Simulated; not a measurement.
# SiC (P6_3mc): Mg_Si, q = −1

How does the lattice of SiC (P6_3mc) respond to Mg_Si at charge −1, and which states lie at the filling edge? The model is a cell of 108 host atoms with 1 Si taken out and 1 Mg put in.

Main program and level: unnamed code; plane-wave PAW DFT, r2SCAN; relaxation and single points of a defect supercell at fixed charge in a uniform background.

## (1) Starting point

The cell holds 108 atoms: 53 Si, 54 C and 1 Mg. Cell: a = 9.236 Å, b = 9.236 Å, c = 15.108 Å, α = 90.0°, β = 90.0°, γ = 120.0°. It derives from SiC (space group P6_3mc). Nearest the centre at fractional (0.667, 0.667, 0.500): Mg101 at 0.00 Å, C71 at 1.89 Å, C107 at 1.89 Å, C59 at 1.89 Å, C104 at 1.89 Å, Si77 at 3.08 Å, Si53 at 3.08 Å, Si5 at 3.08 Å. The cell carries charge −1.

The host's dielectric constants go in as inputs: (7.09, 7.09, 7.35) for the electrons alone, (10.43, 10.43, 10.95) with the ions, computed on the host (DFPT, PBEsol, on the r2SCAN cell), and a cell off the functional's own equilibrium shifts the ionic part.

The cell's shortest repeat is 9.2 Å.

Spin is on, and the cell's moment is fixed at 1 μB.

## (2) Relaxing the atoms, r2SCAN

Each atom starts 0.05 Å or so off its site in a random direction: a symmetric start keeps its symmetry, and would miss off-centre moves and Jahn–Teller distortions. Forces are taken at one point at (¼, ¼, ¼). The cell holds 1 electron more than the neutral one, with a uniform background that keeps it neutral on the whole. The electron count is odd, so at least one spin is unpaired; this run locks the moment at 1 μB.

File qm1_M1.relax/input.yaml:

```yaml
crystal:
  lattice:
    - [3.07866498, 0.0, 0.0]
    - [-1.53933249, 2.66620208, 0.0]
    - [0.0, 0.0, 15.1078644]
  atoms:
    - { symbol: Si, position: [0.33333333, 0.66666667, 0.8329854] }
    - { symbol: Si, position: [0.66666667, 0.33333333, 0.3329854] }
    - { symbol: Si, position: [0.66666667, 0.33333333, 0.66650102] }
    - { symbol: Si, position: [0.33333333, 0.66666667, 0.16650102] }
    - { symbol: Si, position: [0.0, 0.0, 0.49972248] }
    - { symbol: Si, position: [0.0, 0.0, 0.99972248] }
    - { symbol: C, position: [0.0, 0.0, 0.87436694] }
    - { symbol: C, position: [0.0, 0.0, 0.37436694] }
    - { symbol: C, position: [0.33333333, 0.66666667, 0.70799668] }
    - { symbol: C, position: [0.66666667, 0.33333333, 0.20799668] }
    - { symbol: C, position: [0.66666667, 0.33333333, 0.54152848] }
    - { symbol: C, position: [0.33333333, 0.66666667, 0.04152848] }
  supercell: [3, 3, 1]
  defects: [{ substitution: { at: 100, symbol: Mg } }]
total_charge: -1
basis:
  ecutwfc: 500
  xc_grid: 2
hamiltonian:
  xc: r2scan
  pseudopotentials: { kind: paw, paw: { folder: soft_1 } }
kpoints:
  mp_grid: { grid: [1, 1, 1], shift: [0.25, 0.25, 0.25] }
magnetization:
  spin_polarized: true
  initial_magnetization: 1
  spin_locking: { lock_magnetization: hard }
scf:
  occupations: { method: fixed }
  max_iter: 80
output:
  forces: true
  charged_corrections:
    epsilon: [7.09, 7.09, 7.35]
    static_epsilon: [10.43, 10.43, 10.95]
relax:
  f_tol: 0.02
  max_steps: 80
  random_displacement: { amplitude: 0.05, seed: 2739 }
checkpoint:
  write: "../qm1_M1.relax.run"
  compress: false
  write_wavefunctions: true
  write_every: 100000
```

Run with:

```
$ dft run input.yaml --threads 4 --pin off --max-ram 15073MiB --backend cpu --events-out ev --progress --plain --runs-dir out
```

Numbers of over 12 decimals in the logs are rounded to 6 here.

Output:

```text
[... repeated set-up lines and file paths are left out, and long positions are rounded to six places ...]
Warning: This run holds its total moment fixed (magnetization.spin_locking.lock_magnetization: hard) and mixes its density by anderson or broyden (scf.mixing.algorithm, typed or taken by auto). [...]
Engine: dft, x86_64-unknown-linux-gnu
Pseudopotentials: kind: paw
Pseudopotential: Si, paw, valence charge 4, recommended cutoff 500 eV (meta_gga), soft_1/Si.paw
Pseudopotential: C, paw, valence charge 4, recommended cutoff 500 eV (meta_gga), soft_1/C.paw
Pseudopotential: Mg, paw, valence charge 10, recommended cutoff 500 eV (meta_gga), soft_1/Mg.paw
Functional definition: r2SCAN
  parameter k0 = 0.174
  parameter k1 = 0.065
  parameter a1 = 4.9479
  exchange = r2scan_x(k0 = k0, k1 = k1, a1 = a1)
  correlation = r2scan_c
Crystal: 108 atoms, lattice volume = 1116.095 Å³
Basis set: ecut = 500 eV, 28399 PW (Γ), exchange–correlation on 144×144×240 points (8 copies of the dense FFT grid, shifted against one another)
Bands: 328, of which v1, the nominal top of the filled ones, is band 220 counted from 1 (219 counted from 0)
Symmetry: 1 space group operations
k-points: 1
Non-local potential: Si, projectors of the file, l = 0: 2, l = 1: 2, l = 2: 1
Non-local potential: C, projectors of the file, l = 0: 2, l = 1: 2, l = 2: 1
Non-local potential: Mg, projectors of the file, l = 0: 3, l = 1: 2, l = 2: 1
PAW form: soft (Blöchl's): semilocal exchange-correlation on the pseudo side does not see the compensation charge
PAW frozen core: Si, regenerated for the run's functional (the file was generated under x = pbe(κ = 0.804, μ = 0.219515), c = pbe(β = 0.066725))
PAW frozen core: C, regenerated for the run's functional (the file was generated under x = pbe(κ = 0.804, μ = 0.219515), c = pbe(β = 0.066725))
PAW frozen core: Mg, regenerated for the run's functional (the file was generated under x = pbe(κ = 0.804, μ = 0.219515), c = pbe(β = 0.066725))
PAW one-centre angular grid: Si, 302 points (default); XC on 160 Gauss nodes
PAW one-centre angular grid: C, 302 points (default); XC on 219 of its mesh's 2255 points in the sphere
PAW one-centre angular grid: Mg, 302 points (default); XC on 224 Gauss nodes
Initial density: superposition of atomic densities (chi_scale 0.1, normalization cell, long waves kept (reshape's long-wave potential 0.42 eV rms))
Starting moments: Σ|m| = 1 μB on 108 of 108 sites
Initial wavefunctions: pseudopotential atomic-orbital guess
Functional: x = r2scan, c = r2scan; τ floored in thin density (d = 2e-4 eV/Å³)
SCF iter   1: F=—  HF=-49479.877983 eV  |F-HF|=—  |Δ(HF+E_count)|=         —  Δρ=7.22e-2 (↑7.22e-2 ↓7.15e-2)  dr2=3.07e2  dr2_τ=7.50e0  dr2_m=1.61e-2  M=1.000 μB ∫|m|=1.006 μB  β_m=1.20  ethr=3.10e-3  ⟨swp⟩=5.0  Hψ=2222  notcnv=0  defer=210
preconditioner: auto → Resta (q_TF=auto, 2.335 Å⁻¹)  ε∞=3.8  [insulator: Δε(μ)=0.063 eV  Ē_g=13.694 eV  n_scr=244 (ndim 8)  ℏωp=23.1 eV  f_vac=0.000  ε∞_Penn≈3.8]
spin=Collinear: Resta preconditioning applied to the charge; magnetization (m = ρ↑ − ρ↓) channel mixes plain (no charge-response kernel on spin).
SCF iter   2: F=—  HF=-49420.688860 eV  |F-HF|=—  |Δ(HF+E_count)|=    5.92e1  Δρ=4.18e-2 (↑4.18e-2 ↓4.16e-2)  dr2=9.74e1  dr2_τ=4.05e-1  dr2_m=3.96e-2  M=1.000 μB ∫|m|=1.222 μB  β_m=1.20  ethr=3.10e-3  ⟨swp⟩=3.0  Hψ=1120  notcnv=0  defer=209  κ⁻¹=1.0e0(r=1)
SCF iter   3: F=—  HF=-49402.961800 eV  |F-HF|=—  |Δ(HF+E_count)|=    1.77e1  Δρ=1.66e-2 (↑1.62e-2 ↓1.66e-2)  dr2=9.00e0  dr2_τ=3.97e-2  dr2_m=3.09e-2  M=1.000 μB ∫|m|=1.364 μB  β_m=1.20  ethr=3.10e-3  ⟨swp⟩=3.5  Hψ=907  notcnv=0  defer=212  κ⁻¹=6.1e-2(r=2)
SCF iter   4: F=—  HF=-49403.640951 eV  |F-HF|=—  |Δ(HF+E_count)|=   6.79e-1  Δρ=1.07e-2 (↑1.07e-2 ↓1.07e-2)  dr2=3.09e0  dr2_τ=1.63e-2  dr2_m=2.48e-3  M=1.000 μB ∫|m|=1.264 μB  β_m=1.20  ethr=2.05e-3  ⟨swp⟩=3.0  Hψ=1010  notcnv=0  defer=213  κ⁻¹=6.7e-3(r=3)
SCF iter   5: F=—  HF=-49404.105301 eV  |F-HF|=—  |Δ(HF+E_count)|=   4.64e-1  Δρ=3.51e-3 (↑3.29e-3 ↓3.51e-3)  dr2=4.03e-1  dr2_τ=2.23e-3  dr2_m=3.32e-3  M=1.000 μB ∫|m|=1.230 μB  β_m=1.20  ethr=7.03e-4  ⟨swp⟩=3.5  Hψ=803  notcnv=0  defer=213  κ⁻¹=7.0e-4(r=4)
SCF iter   6: F=—  HF=-49404.145634 eV  |F-HF|=—  |Δ(HF+E_count)|=   4.03e-2  Δρ=1.42e-3 (↑1.42e-3 ↓1.36e-3)  dr2=6.99e-2  dr2_τ=5.42e-4  dr2_m=1.01e-3  M=1.000 μB ∫|m|=1.174 μB  β_m=1.20  ethr=9.19e-5  ⟨swp⟩=2.0  Hψ=680  notcnv=0  defer=213  κ⁻¹=4.6e-4(r=5)
SCF iter   7: F=—  HF=-49404.156588 eV  |F-HF|=—  |Δ(HF+E_count)|=   1.10e-2  Δρ=7.76e-4 (↑5.34e-4 ↓7.76e-4)  dr2=1.32e-2  dr2_τ=1.87e-4  dr2_m=1.30e-3  M=1.000 μB ∫|m|=1.170 μB  β_m=1.20  ethr=1.59e-5  ⟨swp⟩=2.5  Hψ=755  notcnv=0  defer=213  κ⁻¹=7.7e-5(r=6)
SCF iter   8: F=—  HF=-49404.158936 eV  |F-HF|=—  |Δ(HF+E_count)|=   2.35e-3  Δρ=5.88e-4 (↑4.18e-4 ↓5.88e-4)  dr2=9.43e-3  dr2_τ=7.27e-5  dr2_m=4.06e-4  M=1.000 μB ∫|m|=1.164 μB  β_m=1.20  ethr=3.02e-6  ⟨swp⟩=2.5  Hψ=820  notcnv=0  defer=213  κ⁻¹=4.8e-6(r=7)
SCF iter   9: F=—  HF=-49404.159287 eV  |F-HF|=—  |Δ(HF+E_count)|=   3.51e-4  Δρ=2.36e-4 (↑2.36e-4 ↓2.33e-4)  dr2=1.25e-3  dr2_τ=1.68e-5  dr2_m=5.84e-5  M=1.000 μB ∫|m|=1.167 μB  β_m=1.20  ethr=2.15e-6  ⟨swp⟩=3.0  Hψ=893  notcnv=0  defer=213  κ⁻¹=2.3e-6(r=8)
SCF iter  10: F=—  HF=-49404.159781 eV  |F-HF|=—  |Δ(HF+E_count)|=   4.95e-4  Δρ=1.87e-4 (↑1.45e-4 ↓1.87e-4)  dr2=8.29e-4  dr2_τ=7.81e-6  dr2_m=4.53e-5  M=1.000 μB ∫|m|=1.165 μB  β_m=1.20  ethr=2.84e-7  ⟨swp⟩=2.5  Hψ=780  notcnv=0  defer=213  κ⁻¹=1.8e-6(r=8)
SCF iter  11: F=—  HF=-49404.159989 eV  |F-HF|=—  |Δ(HF+E_count)|=   2.07e-4  Δρ=5.72e-5 (↑5.72e-5 ↓5.68e-5)  dr2=8.03e-5  dr2_τ=1.20e-6  dr2_m=5.58e-6  M=1.000 μB ∫|m|=1.164 μB  β_m=1.20  ethr=1.89e-7  ⟨swp⟩=2.5  Hψ=845  notcnv=0  defer=213  κ⁻¹=1.4e-5(r=8)
SCF iter  12: F=—  HF=-49404.160043 eV  |F-HF|=—  |Δ(HF+E_count)|=   5.41e-5  Δρ=3.33e-5 (↑1.72e-5 ↓3.33e-5)  dr2=2.90e-5  dr2_τ=3.30e-7  dr2_m=2.72e-6  M=1.000 μB ∫|m|=1.164 μB  β_m=1.20  ethr=1.83e-8  ⟨swp⟩=2.0  Hψ=872  notcnv=0  defer=213  κ⁻¹=6.7e-6(r=8)
SCF iter  13: F=—  HF=-49404.160045 eV  |F-HF|=—  |Δ(HF+E_count)|=   1.68e-6  Δρ=2.18e-5 (↑1.31e-5 ↓2.18e-5)  dr2=1.59e-5  dr2_τ=9.80e-8  dr2_m=7.34e-7  M=1.000 μB ∫|m|=1.164 μB  β_m=1.20  ethr=6.61e-9  ⟨swp⟩=2.0  Hψ=780  notcnv=0  defer=213  κ⁻¹=8.5e-6(r=8)
SCF iter  14: F=—  HF=-49404.160044 eV  |F-HF|=—  |Δ(HF+E_count)|=   2.40e-7  Δρ=8.97e-6 (↑6.18e-6 ↓8.97e-6)  dr2=1.91e-6  dr2_τ=2.73e-8  dr2_m=1.89e-7  M=1.000 μB ∫|m|=1.164 μB  β_m=1.20  ethr=2.28e-9  ⟨swp⟩=4.0  Hψ=1663  notcnv=0  κ⁻¹=3.0e-6(r=8)
[...]
SCF iter   4: F=—  HF=-49409.224497 eV  |F-HF|=—  |Δ(HF+E_count)|=   4.53e-4  Δρ=1.79e-5 (↑1.60e-5 ↓1.79e-5)  dr2=1.29e-5  dr2_τ=5.42e-8  dr2_m=8.88e-8  M=1.000 μB ∫|m|=1.166 μB  β_m=1.20  ethr=9.34e-9  ⟨swp⟩=2.0  Hψ=889  notcnv=0  defer=206  κ⁻¹=1.1e-2(r=3)
SCF iter   5: F=—  HF=-49409.224496 eV  |F-HF|=—  |Δ(HF+E_count)|=   3.62e-7  Δρ=7.69e-6 (↑6.31e-6 ↓7.69e-6)  dr2=1.32e-6  dr2_τ=2.52e-8  dr2_m=1.40e-7  M=1.000 μB ∫|m|=1.166 μB  β_m=1.20  ethr=2.93e-9  ⟨swp⟩=2.5  Hψ=890  notcnv=0  defer=206  κ⁻¹=1.9e-3(r=4)
SCF iter   6: F=—  HF=-49409.224497 eV  |F-HF|=—  |Δ(HF+E_count)|=   5.32e-7  Δρ=4.07e-6 (↑3.45e-6 ↓4.07e-6)  dr2=5.13e-7  dr2_τ=3.16e-9  dr2_m=1.30e-8  M=1.000 μB ∫|m|=1.166 μB  β_m=1.20  ethr=3.01e-10  ⟨swp⟩=2.5  Hψ=890  notcnv=0  defer=206  κ⁻¹=4.5e-4(r=5)
SCF iter   7: F=—  HF=-49409.224497 eV  |F-HF|=—  |Δ(HF+E_count)|=   9.91e-8  Δρ=1.84e-6 (↑1.84e-6 ↓1.80e-6)  dr2=1.01e-7  dr2_τ=7.06e-10  dr2_m=2.24e-9  M=1.000 μB ∫|m|=1.166 μB  β_m=1.20  ethr=1.17e-10  ⟨swp⟩=2.5  Hψ=889  notcnv=0  defer=206  κ⁻¹=2.0e-4(r=6)
SCF iter   8: F=—  HF=-49409.224497 eV  |F-HF|=—  |Δ(HF+E_count)|=   3.95e-8  Δρ=9.08e-7 (↑7.51e-7 ↓9.08e-7)  dr2=2.19e-8  dr2_τ=2.02e-10  dr2_m=8.59e-10  M=1.000 μB ∫|m|=1.166 μB  β_m=1.20  ethr=2.28e-11  ⟨swp⟩=4.0  Hψ=1545  notcnv=0  κ⁻¹=3.2e-5(r=7)
SCF iter   9: F=-49409.224497 eV  HF=-49409.224497 eV  |F-HF|=9.68e-10  |Δ(HF+E_count)|=   7.47e-9  Δρ=3.06e-7 (↑3.06e-7 ↓2.98e-7)  dr2=3.35e-9  dr2_τ=2.32e-11  dr2_m=7.93e-11  M=1.000 μB ∫|m|=1.166 μB  ethr=4.99e-12  ⟨swp⟩=3.5  Hψ=1451  notcnv=0
SCF 6 converged in 9 iterations: F = -49409.224497 eV  dr2 = 3.35e-9
relax step   6: F+E_penalty+E_count = -49409.22449686 eV  Δ(F+E_penalty+E_count) = -6.313e-4 eV  max|allowed force component| = 8.031e-3 eV/Å  Δτ_max = 0.0056 Å  (9 SCF iters, accepted)
NSCF: frozen V_eff on 1 k-points
the band table was solved once a step of the walk had ended and its energy, with any forces and stress, was formed, with the checks that follow a solve (3413 applications of the Hamiltonian). They found nothing against the state; [...]
iter 1 solved again at ethr=1.00e-12 eV; its pass at ethr=3.10e-3 eV (dr2=3.34e-9 eV) is discarded
SCF iter   1: F=—  HF=-49409.224497 eV  |F-HF|=—  |Δ(HF+E_count)|=         —  Δρ=3.06e-7 (↑3.06e-7 ↓2.98e-7)  dr2=3.34e-9  dr2_τ=2.32e-11  dr2_m=7.94e-11  M=1.000 μB ∫|m|=1.166 μB  β_m=1.20  ethr=1.00e-12  ⟨swp⟩=2.0  Hψ=2250  notcnv=0
SCF iter   2: F=-49409.224497 eV  HF=-49409.224497 eV  |F-HF|=6.84e-10  |Δ(HF+E_count)|=  8.73e-10  Δρ=2.17e-7 (↑2.16e-7 ↓2.17e-7)  dr2=1.71e-9  dr2_τ=1.07e-11  dr2_m=3.86e-12  M=1.000 μB ∫|m|=1.166 μB  ethr=1.00e-12  ⟨swp⟩=2.0  Hψ=1103  notcnv=0
SCF 7 converged in 2 iterations: F = -49409.224497 eV  dr2 = 1.71e-9
NSCF: frozen V_eff on 1 k-points
the band table was solved once a step of the walk had ended and its energy, with any forces and stress, was formed, with the checks that follow a solve (2124 applications of the Hamiltonian). They found nothing against the state; [...]
SCF converged after 2 iterations
Stability not checked: this state was not tested for a lower state beside it, because the mixer in use, unlike msr1, does not test its closes by its own steps (another_mixer; see scf.mixing.algorithm and scf.lower_state_search)
Magnetization: 1.0000 μB (220.0000 up, 219.0000 down)
Absolute magnetization: 1.1674 μB (∫|ρ↑−ρ↓|, with the PAW one-centre terms)
Spin contamination: 0.0061 ħ² per cell (⟨S²⟩ above its minimum at these occupations)
Per-site moments (μB) at R_I (Å): [(-1.4636147485032284e-5, 0.777016), (-8.307047037968547e-5, 0.776666), (-0.000188063, 0.777887), [... 105 left out ...]
Free energy (F): -49409.224497 eV
Harris-Foulkes:  -49409.224497 eV  (|F-HF|=6.84e-10)
Internal energy: -49409.224497 eV  (E = F + TS)
E sigma→0 (E₀):  -49409.224497 eV
Fermi energy:    9.658854 (↑ 9.570686, ↓ 9.658854) eV
--- Per-component energies (eV) ---
  E_band       = 1045.079551
  E_kinetic    = 7263.622501
  E_local      = -6999.094058  (includes V_loc(G=0)·N_el)
  E_nonlocal   = 2559.819225
  E_hartree    = 2424.838336
  E_xc         = -5463.972883
  E_vxc        = -6366.374575  (∫ρ·V_xc dr)
  E_paw        = -33260.468246  (= ΣΔE_a)
  E_vpaw       = -559.678658  (= ΣTr[D̂ρ^β])
  E_aug_tail   = 0.000767  (compensation charges beyond the density's cutoff)
  E_vtau       = 297.107299  (kinetic-family band-sum trace: ∫τ·v_τ [+ j·A + Jᵃ·Aᵃ] dr)
  E_ewald      = -15928.555187
  E_core_change = -5.414952  (= ΣΔE_core)
  E_smearing   = -0.000000  (= −TS)
  E_closure    = 0.000000  (closes the sum)
  E_deformation_potential = -18.073644  (in the stress; not in F)
  Σ components = -49409.224497   (vs F -49409.224497, Δ=0.00e0)
--- Forces (eV/Å), atoms counted from 1 ---
  atom   1  Si    -0.00056373     0.00046882    -0.00183157
  atom   2  Si     0.00085432    -0.00009795    -0.00119560
  [... 2 atoms left out ...]
  atom   5  Si    -0.00062070    -0.00163641     0.00114369
  [... 47 atoms left out ...]
  atom  53  Si     0.00366900     0.00173592     0.00163782
  [... 5 atoms left out ...]
  atom  59  C     -0.00547373     0.00402332     0.00168707
  [... 5 atoms left out ...]
  atom  65  Si     0.00434290    -0.00128363    -0.00241844
  [... 5 atoms left out ...]
  atom  71  C     -0.00399127    -0.00120335     0.00093722
  [... 5 atoms left out ...]
  atom  77  Si    -0.00041666     0.00220829    -0.00089422
  [... 11 atoms left out ...]
  atom  89  Si    -0.00006850    -0.00750054     0.00051441
  [... 11 atoms left out ...]
  atom 101  Mg     0.00791964    -0.00372642    -0.00405254
  [... 2 atoms left out ...]
  atom 104  C     -0.00583663     0.00139656     0.00150178
  [... 2 atoms left out ...]
  atom 107  C     -0.00473211     0.00264868     0.00737572
  [... 1 atom left out ...]
  max |Σ_I F_I| component: 7.11e-2 eV/Å
--- Charged-cell corrections in eV (Makov–Payne, q = -1.000 e, ε = [10.430, 10.430, 10.950]) ---
  F (periodic)     = -49409.224497  (uncorrected; the corrections below are reported, never added to it)
  E_corr1          = +0.166523  (monopole, q²α_M/2ε̄L, of the cell on which ε is isotropic)
  F Makov-Payne    = -49409.057974  (F + E_corr1; no measured alignment; for a localised charge, not one spread in a band: unchecked)
  no potential alignment in this run, which stands beside a crystal: run the host's input off dft write-host-input, and read the two finished runs by dft place-levels (neither reads a slab, a wire or a sheet, whose cell leaves a vacuum)
--- Band table (eV) ---
  k-point 0 ↑: bands = ["-66.2257", "-31.3940", "-31.3400", "-31.3104", [... 320 left out ...] "18.1143", "18.1670", "18.1842", "18.2110"]
  k-point 0 ↓: bands = ["-66.2125", "-31.3590", "-31.3225", "-31.3005", [... 320 left out ...] "18.1201", "18.1746", "18.1939", "18.2210"]
--- Relaxed structure (6 steps of the walk, 6 accepted, 0 SCFs on fresh bases) ---
  F+E_penalty+E_count = -49409.22449686 eV   max|allowed force component| = 8.031e-3 eV/Å
  atoms:
    - { symbol: Si, position: [0.111197, 0.221887, 0.832711] }
    - { symbol: Si, position: [0.221116, 0.112097, 0.333238] }
    [... 2 atoms left out ...]
    - { symbol: Si, position: [0.000393, -0.001081, 0.500476] }
    [... 47 atoms left out ...]
    - { symbol: Si, position: [0.334360, 0.332833, 0.500510] }
    [... 5 atoms left out ...]
    - { symbol: C, position: [0.544412, 0.425384, 0.546205] }
    [... 5 atoms left out ...]
    - { symbol: Si, position: [0.330326, 0.666165, 0.499065] }
    [... 5 atoms left out ...]
    - { symbol: C, position: [0.541407, 0.791823, 0.546975] }
    [... 5 atoms left out ...]
    - { symbol: Si, position: [0.666970, 0.002845, 0.499080] }
    [... 11 atoms left out ...]
    - { symbol: Si, position: [0.664357, 0.335110, 0.500317] }
    [... 11 atoms left out ...]
    - { symbol: Mg, position: [0.666207, 0.666880, 0.498292] }
    [... 2 atoms left out ...]
    - { symbol: C, position: [0.664823, 0.668477, 0.362525] }
    [... 2 atoms left out ...]
    - { symbol: C, position: [0.907936, 0.788878, 0.546205] }
    [... 1 atom left out ...]
```

Wall time 8.9 min (4 threads of Intel Xeon Platinum 8259CL at 2.50GHz (Skylake/Cascade Lake), shared host); peak memory 5.4 GiB; 35 min of CPU time.

Relaxation path:

| step | energy less that of the first step (eV) | largest force component (eV/Å) |
| --- | --- | --- |
| 1 | 0.0000 | 5.8779 |
| 2 | -3.8224 | 2.5442 |
| 3 | -4.8549 | 1.0259 |
| 4 | -5.0553 | 0.1461 |
| 5 | -5.0638 | 0.0541 |
| 6 | -5.0645 | 0.0080 |

The atoms that moved most (Å, from the sites as typed, ahead of the random displacement, the mean shift of all atoms taken out):

```csv
atom,dx,dy,dz,length
C71,-0.189,0.110,0.081,0.233
C104,-0.019,0.012,-0.180,0.181
C107,0.131,0.086,0.070,0.172
C59,-0.008,-0.155,0.070,0.170
C70,-0.023,0.013,-0.031,0.040
C45,0.006,-0.016,0.034,0.038
C33,0.017,0.002,0.034,0.038
Si50,-0.011,0.025,-0.019,0.034
```

The largest force component ends at 0.0080 eV/Å, within the tolerance of 0.02 eV/Å. The energy fell by 5.06 eV, counted from the randomly displaced start.

Neighbours of Mg101 at the end:

```csv
atom,distance (Å)
C104,2.051
C59,2.063
C107,2.065
C71,2.129
Si89,3.056
Si29,3.057
Si50,3.065
Si98,3.066
Si53,3.075
Si5,3.077
Si62,3.083
Si65,3.099
Si77,3.099
Si99,3.109
Si51,3.110
```

[end of part 1 of 2]

[Logs are printed without paths, hosts, clocks, repeated set-up lines and the standing remarks that a program may print on its own settings, such as how far it seeks lower states.]

[Hosts, paths, dates, database ids (printed as entryN), source tags and the programs' standing remarks are cut or masked in the printed files.]

[A defect's name tells the site on which it was built; relaxed atoms can leave that site.]

[For some hosts the program warned that the k-mesh of the response run may be too coarse for force constants and the static dielectric constant; such warnings are not shown here.]
